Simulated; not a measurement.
# Collinear magnetic orders of EuSi2Pd2

A self-consistent run ends on one state, which hangs on the start. Several orders of EuSi2Pd2 are therefore started and their energies compared.

Program: an electronic-structure code. Level of theory: PBEsol with U = 6 eV on Eu f; plane-wave spin-polarised DFT, collinear, default PAW files, self-consistent single point. Results are calculated unless marked as measured.

This is a report of a sequence of runs, with most program output left out.

In doubt: couplings from runs with rigid moments are approximate, which bears on exchange couplings and what follows from them.

### Step 1. Set-up

Symmetry: I4/mmm, No. 139, tetragonal system. The conventional cell has a = 4.237 Å, b = 4.237 Å, c = 9.953 Å, α = 90.00°, β = 90.00°, γ = 90.00°. Eu has 10 Si at 3.23 to 3.77 Å and 8 Pd at 3.27 Å nearest. Nearest to Si lie 1 Si at 2.42 Å and 4 Pd at 2.47 Å and 5 Eu at 3.23 to 3.77 Å. Pd has 4 Si at 2.47 Å and 4 Pd at 3.00 Å and 4 Eu at 3.27 Å nearest. Farther neighbours are not listed.

### Step 2. Run 1 (ferro +)

The first start has every moment pointing the same way.

Contents of input.yaml:

```yaml
crystal:
  lattice:
    - [-2.1183862774, 2.1183862774, 4.9763781009]
    - [2.1183862774, -2.1183862774, 4.9763781009]
    - [2.1183862774, 2.1183862774, -4.9763781009]
  atoms:
    - { symbol: Eu, position: [0.0, 0.0, 0.0], spin: 7.0 }
    - { symbol: Si, position: [0.62154716, 0.62154716, 0.0] }
    - { symbol: Si, position: [0.37845284, 0.37845284, 0.0] }
    - { symbol: Pd, position: [0.25, 0.75, 0.5] }
    - { symbol: Pd, position: [0.75, 0.25, 0.5] }
magnetization:
  spin_polarized: true
kpoints:
  mp_grid: { grid: [14, 14, 14] }
hamiltonian:
  xc: pbesol
  hubbard:
    sites: [{ species: Eu, l: f, u_eff: 6.0 }]
    projectors: ortho-atomic
scf:
  occupations: { method: fermi_dirac, width: 0.1 }
  lower_state_search: "off"
checkpoint:
  write: ground.run
  compress: false
  write_wavefunctions: false
  write_every: 100000
output:
  write_density: true
  write_potential: true
  elf: true
  volumetric_format: npy
```

Started as:

```
$ dft run input.yaml --threads 4 --pin off --max-ram 8192MiB --backend cpu --events-out ev --progress --plain --runs-dir out
```

Elapsed: 51 s, on 4 threads of Arm Neoverse V2, shared host; peak memory 1.7 GiB; 2.9 min of CPU time.

Site moment by atom:

```csv
atom,site moment (μB)
Eu1,6.88
Si2,0.00
Si3,0.00
Pd4,0.02
Pd5,0.02
```

The run ends ferromagnetic, with moments up to 6.88 μB.

Spin density in the ac plane of the conventional cell at fractional y = 0.000, with atoms of Eu and Si and Pd within 0.2 Å of it.

Ten even steps from '_' (0 e/Å³) to '@' (14 e/Å³), each cell a mean:
```
**--____________________..++
____________________________
____________________________
____________________________
____________________________
____________________________
____________________________
____________________________
____________________________
____________________________
____________________________
____________________________
____________________________
____________________________
____________________________
____________________________
____________________________
____________________________
____________________________
____________________________
____________________________
____________________________
::..______________________..
@@==____________________::##
```
Columns run along a (4.2 Å), rows up along c (10.0 Å), edges of the conventional cell, whose origin can differ from the input's. Atoms in or near the plane, at fractional coordinates: Eu at (0.00, 0.00), Si at (0.00, 0.62), Si at (0.00, 0.38), Pd at (0.50, 0.25), Pd at (0.50, 0.75).

Valence density in the ac plane of the conventional cell at fractional y = 0.000, with atoms of Eu and Si and Pd within 0.2 Å of it. It is the smooth field of the valence electrons, not physical close to the nuclei.

Ten steps, logarithmic in the rise over the least value, from '_' (0 e/Å³) to '@' (13 e/Å³), each cell a mean:
```
@@%%**--..__________::++##@@
****==::..__________..--++**
--::....................::::
______..::--====--::..______
____..::==**%%%%##++--..____
......::++%%@@@@@@##==::....
::::::--++%%@@@@%%**==::::::
::::::::--++####**==--::::::
__..::::::::::::::::::::::..
__..::::............::::::..
::::::....__________..::::::
--::::..____________....::::
--::::..____________....::::
::::::::..________....::::::
__..::::::..........::::::__
..::::::::--====----::::::..
::::::--==**%%%%##++--::::::
....::--++%%@@@@@@##==::....
____..::++%%@@@@%%**--....__
______..--++####**==::..____
....__....::::::::....____..
==--::..____......__....--==
%%##++--..__________::==**##
@@%%**==..__________::++##@@
```
Columns run along a (4.2 Å), rows up along c (10.0 Å), edges of the conventional cell, whose origin can differ from the input's. Atoms in or near the plane, at fractional coordinates: Eu at (0.00, 0.00), Si at (0.00, 0.62), Si at (0.00, 0.38), Pd at (0.50, 0.25), Pd at (0.50, 0.75).

ELF in the ac plane of the conventional cell at fractional y = 0.000, with atoms of Eu and Si and Pd within 0.2 Å of it. It is the smooth field of the valence electrons, not physical close to the nuclei.

Values, 24 rows by 14 columns, each cell a mean:
```
0.36 0.64 0.74 0.51 0.16 0.07 0.11 0.12 0.08 0.08 0.30 0.66 0.76 0.51
0.73 0.70 0.56 0.27 0.11 0.13 0.21 0.23 0.17 0.10 0.15 0.41 0.66 0.73
0.37 0.30 0.18 0.11 0.16 0.22 0.26 0.26 0.25 0.20 0.13 0.13 0.23 0.34
0.07 0.08 0.11 0.17 0.23 0.28 0.34 0.35 0.31 0.25 0.21 0.14 0.09 0.07
0.14 0.16 0.19 0.22 0.30 0.45 0.50 0.50 0.49 0.39 0.25 0.21 0.18 0.15
0.31 0.31 0.27 0.24 0.38 0.51 0.41 0.33 0.48 0.48 0.30 0.25 0.30 0.31
0.47 0.51 0.46 0.32 0.37 0.50 0.45 0.40 0.49 0.45 0.31 0.38 0.50 0.49
0.34 0.50 0.63 0.50 0.33 0.38 0.46 0.48 0.43 0.34 0.39 0.59 0.59 0.40
0.39 0.35 0.61 0.67 0.47 0.30 0.28 0.28 0.29 0.37 0.57 0.68 0.48 0.33
0.37 0.36 0.57 0.68 0.55 0.37 0.28 0.27 0.31 0.45 0.63 0.67 0.47 0.34
0.63 0.65 0.67 0.61 0.47 0.31 0.21 0.19 0.25 0.37 0.54 0.66 0.68 0.64
0.83 0.80 0.70 0.55 0.36 0.21 0.13 0.11 0.16 0.27 0.45 0.62 0.75 0.82
0.80 0.77 0.70 0.57 0.40 0.24 0.15 0.13 0.18 0.30 0.48 0.64 0.74 0.78
0.48 0.53 0.64 0.64 0.51 0.35 0.25 0.24 0.29 0.42 0.58 0.66 0.58 0.49
0.40 0.33 0.57 0.69 0.54 0.35 0.27 0.26 0.30 0.43 0.63 0.67 0.44 0.33
0.32 0.40 0.63 0.62 0.41 0.31 0.34 0.35 0.31 0.32 0.51 0.67 0.53 0.32
0.43 0.53 0.57 0.41 0.34 0.44 0.49 0.50 0.48 0.39 0.34 0.50 0.59 0.48
0.43 0.44 0.38 0.28 0.39 0.51 0.40 0.33 0.48 0.48 0.31 0.31 0.42 0.44
0.23 0.24 0.24 0.23 0.36 0.50 0.46 0.40 0.49 0.45 0.28 0.22 0.24 0.24
0.09 0.11 0.16 0.21 0.27 0.38 0.46 0.48 0.43 0.33 0.23 0.19 0.14 0.10
0.13 0.11 0.10 0.14 0.21 0.25 0.27 0.28 0.27 0.23 0.18 0.12 0.11 0.13
0.57 0.49 0.31 0.14 0.12 0.20 0.25 0.26 0.23 0.16 0.11 0.21 0.40 0.54
0.66 0.74 0.68 0.38 0.12 0.09 0.16 0.18 0.13 0.09 0.21 0.54 0.73 0.70
0.16 0.57 0.76 0.56 0.18 0.06 0.09 0.10 0.07 0.08 0.34 0.69 0.73 0.33
```
Columns run along a (4.2 Å), rows up along c (10.0 Å), edges of the conventional cell, whose origin can differ from the input's. Atoms in or near the plane, at fractional coordinates: Eu at (0.00, 0.00), Si at (0.00, 0.62), Si at (0.00, 0.38), Pd at (0.50, 0.25), Pd at (0.50, 0.75).

### Step 3. Order 2, typed as antiferro q=(0,0,1/2) +−

Wavevectors q are in fractions of the reciprocal vectors of the first cell as typed.

Now an order with opposed moments, at the same cutoff and smearing.

This order needs a doubled cell of 10 atoms.

input.yaml, the sections that differ from step 2:

```yaml
crystal:
  lattice:
    - [-2.1183862774, 2.1183862774, 4.9763781009]
    - [2.1183862774, -2.1183862774, 4.9763781009]
    - [4.2367725548, 4.2367725548, -9.9527562018]
  atoms:
    - { symbol: Eu, position: [0.0, 0.0, 0.0], spin: 7.0 }
    - { symbol: Eu, position: [0.0, 0.0, 0.5], spin: -7.0 }
    - { symbol: Si, position: [0.62154716, 0.62154716, 0.0] }
    - { symbol: Si, position: [0.62154716, 0.62154716, 0.5] }
    - { symbol: Si, position: [0.37845284, 0.37845284, 0.0] }
    - { symbol: Si, position: [0.37845284, 0.37845284, 0.5] }
    - { symbol: Pd, position: [0.25, 0.75, 0.25] }
    - { symbol: Pd, position: [0.25, 0.75, 0.75] }
    - { symbol: Pd, position: [0.75, 0.25, 0.25] }
    - { symbol: Pd, position: [0.75, 0.25, 0.75] }
kpoints:
  mp_grid: { grid: [14, 14, 7] }
# magnetization, hamiltonian, scf, checkpoint: as in step 2
# output: removed
```

Elapsed: 92 s, on 4 threads; peak memory 4.6 GiB.

Site moment by atom:

```csv
atom,site moment (μB)
Eu1,6.88
Eu2,-6.88
Si3,0.00
Si4,0.00
Si5,0.00
Si6,0.00
Pd7,0.00
Pd8,0.00
Pd9,0.00
Pd10,0.00
```

The run ends antiferromagnetic, with moments up to 6.88 μB, 0.742 meV an atom below the first run in free energy.

### Step 4. Order 3, typed as antiferro q=(0,1/2,0) +−

A self-consistent run from these starting moments shows which magnetic state they lead to.

The cell is doubled to 10 atoms to hold this order.

This run holds the same structure in another cell (b 5.809 → 11.617 Å, c 11.617 → 5.809 Å).

input.yaml, the sections that differ from step 3:

```yaml
crystal:
  lattice:
    - [-2.1183862774, 2.1183862774, 4.9763781009]
    - [4.2367725548, -4.2367725548, 9.9527562018]
    - [2.1183862774, 2.1183862774, -4.9763781009]
  atoms:
    - { symbol: Eu, position: [0.0, 0.0, 0.0], spin: 7.0 }
    - { symbol: Eu, position: [0.0, 0.5, 0.0], spin: -7.0 }
    - { symbol: Si, position: [0.62154716, 0.31077358, 0.0] }
    - { symbol: Si, position: [0.62154716, 0.81077358, 0.0] }
    - { symbol: Si, position: [0.37845284, 0.18922642, 0.0] }
    - { symbol: Si, position: [0.37845284, 0.68922642, 0.0] }
    - { symbol: Pd, position: [0.25, 0.375, 0.5] }
    - { symbol: Pd, position: [0.25, 0.875, 0.5] }
    - { symbol: Pd, position: [0.75, 0.125, 0.5] }
    - { symbol: Pd, position: [0.75, 0.625, 0.5] }
kpoints:
  mp_grid: { grid: [14, 7, 14] }
# magnetization, hamiltonian, scf, checkpoint: as in step 3
```

The job ended after 2.6 min (4 threads; peak memory 6.5 GiB).

Site moment by atom:

```csv
atom,site moment (μB)
Eu1,6.88
Eu2,-6.88
Si3,0.00
Si4,0.00
Si5,0.00
Si6,0.00
Pd7,0.00
Pd8,0.00
Pd9,0.00
Pd10,0.00
```

The run ends antiferromagnetic, with moments up to 6.88 μB.

### Step 5. Order 4, typed as antiferro q=(1/2,1/2,1/2) +−

This order needs a doubled cell of 10 atoms.

This run holds the same structure in another cell (a 5.809 → 11.617 Å, b 11.617 → 9.953 Å, c 5.809 → 4.237 Å, α 137.2 → 90.0°, β 137.2 → 68.6°, γ 62.1 → 31.0°).

input.yaml, the sections that differ from step 4:

```yaml
crystal:
  lattice:
    - [-4.2367725548, 4.2367725548, 9.9527562018]
    - [0.0, 0.0, 9.9527562018]
    - [0.0, 4.2367725548, 0.0]
  atoms:
    - { symbol: Eu, position: [0.0, 0.0, 0.0], spin: 7.0 }
    - { symbol: Eu, position: [0.5, 0.0, 0.0], spin: -7.0 }
    - { symbol: Si, position: [0.0, 0.62154716, 0.0] }
    - { symbol: Si, position: [0.5, 0.62154716, 0.0] }
    - { symbol: Si, position: [0.0, 0.37845284, 0.0] }
    - { symbol: Si, position: [0.5, 0.37845284, 0.0] }
    - { symbol: Pd, position: [0.5, 0.75, 0.5] }
    - { symbol: Pd, position: [0.0, 0.75, 0.5] }
    - { symbol: Pd, position: [0.0, 0.25, 0.5] }
    - { symbol: Pd, position: [0.5, 0.25, 0.5] }
kpoints:
  mp_grid: { grid: [7, 14, 14] }
# magnetization, hamiltonian, scf, checkpoint: as in step 4
```

It took 63 s on 4 threads; peak memory 3.1 GiB; 4.2 min of CPU time.

The run ends antiferromagnetic, with moments up to 6.88 μB, 0.801 meV an atom below the first run in free energy.

### Step 6. Ranking

Lowest of the starts tried; no proof of the ground state. Ranking, by row:

```csv
typed order,final state,order kept,energy over the lowest (meV an atom),energy (meV a magnetic atom),largest moment (μB),net moment (μB a cell),atoms
"antiferro q=(1/2,1/2,1/2) +-",antiferromagnetic,yes,0,0,6.88,0,10
"antiferro q=(0,0,1/2) +-",antiferromagnetic,yes,0.059,0.295,6.881,0,10
"antiferro q=(0,1/2,0) +-",antiferromagnetic,yes,0.795,3.975,6.875,0,10
ferro +,ferromagnetic,yes,0.801,4.003,6.882,7.153,5
```

### Step 7. Against a Heisenberg model

Couplings from a run on the lowest state (rigid moments), the nearest shells, then any above a tenth of the largest J:

```csv
pair,distance (Å),mean J (meV),range within the shell (meV)
Eu–Eu,4.24,-0.147,0
Eu–Eu,5.81,-0.0580,0
Eu–Eu,5.99,0.0995,0
Eu–Eu,8.35,-0.0576,0
Eu–Eu,8.47,0.0736,0
Eu–Eu,9.47,-0.0066,0
Eu–Eu,9.95,-0.0483,0
Eu–Eu,10.27,-0.00451,0
Eu–Eu,11.62,0.0214,0
```

With E = −Σ J e·e over ordered pairs, summed pair by pair out to 11.89 Å, the orders cost (meV a magnetic atom):

```csv
typed order,self-consistent,from the couplings
"antiferro q=(1/2,1/2,1/2) +-",0.0,0.0
"antiferro q=(0,0,1/2) +-",0.3,0.2
"antiferro q=(0,1/2,0) +-",4.0,1.4
ferro +,4.0,2.8
```

### Step 8. Summary of results

| Item | Value |
| --- | --- |
| lowest state found | antiferromagnetic (typed antiferro q=(1/2,1/2,1/2) +−) |
| largest site moment in that state | 6.88 μB |
| net moment a cell in that state | 0 μB |
| next state | antiferromagnetic, 0.295 meV a magnetic atom higher |

Of the runs that finished, the antiferromagnetic state from the start «antiferro q=(1/2,1/2,1/2) +−» lies lowest, with moments up to 6.88 μB, 0.30 meV a magnetic atom below the next, another antiferromagnetic state. The two lowest states lie so close that the mesh, the functional or spin–orbit coupling could swap them. The moments on Eu change by no more than 1 % between the orders, so they keep their size. The couplings rank the orders as the self-consistent runs do; the largest miss is 2.59 meV, on an order at 3.97 meV. These are free energies at a smearing of 0.1 eV; extrapolated to zero width the step to the next state is 0.772 meV a magnetic atom.

**Limits.** Only free energies at a smearing of 0.1 eV are compared; with states at the Fermi level the differences shift at zero width. Only 4 distinct collinear end states were compared; further patterns, canted and longer-period orders are not in the ranking. The cell is a computed entry of a database, at its computed volume; whether it is the phase that this substance takes at low temperature was not checked, so the results belong to this structure alone. The program's own search for lower states was off in the run that this rests on. The 4f shell is half filled, so it carries no orbital moment to first order.

[Logs and program files are shortened in this print: banners, set-up blocks, solver, clock and traceback lines can be left out without a mark of their own.]

[Logs are printed without paths, hosts, clocks, repeated set-up lines and the standing remarks that a program may print on its own settings, such as how far it seeks lower states.]

[Hosts, paths, dates, database ids (printed as entryN), source tags and the programs' standing remarks are cut or masked in the printed files.]

[Where a cell is said to come from a database of computed structures, the database is the Materials Project.]
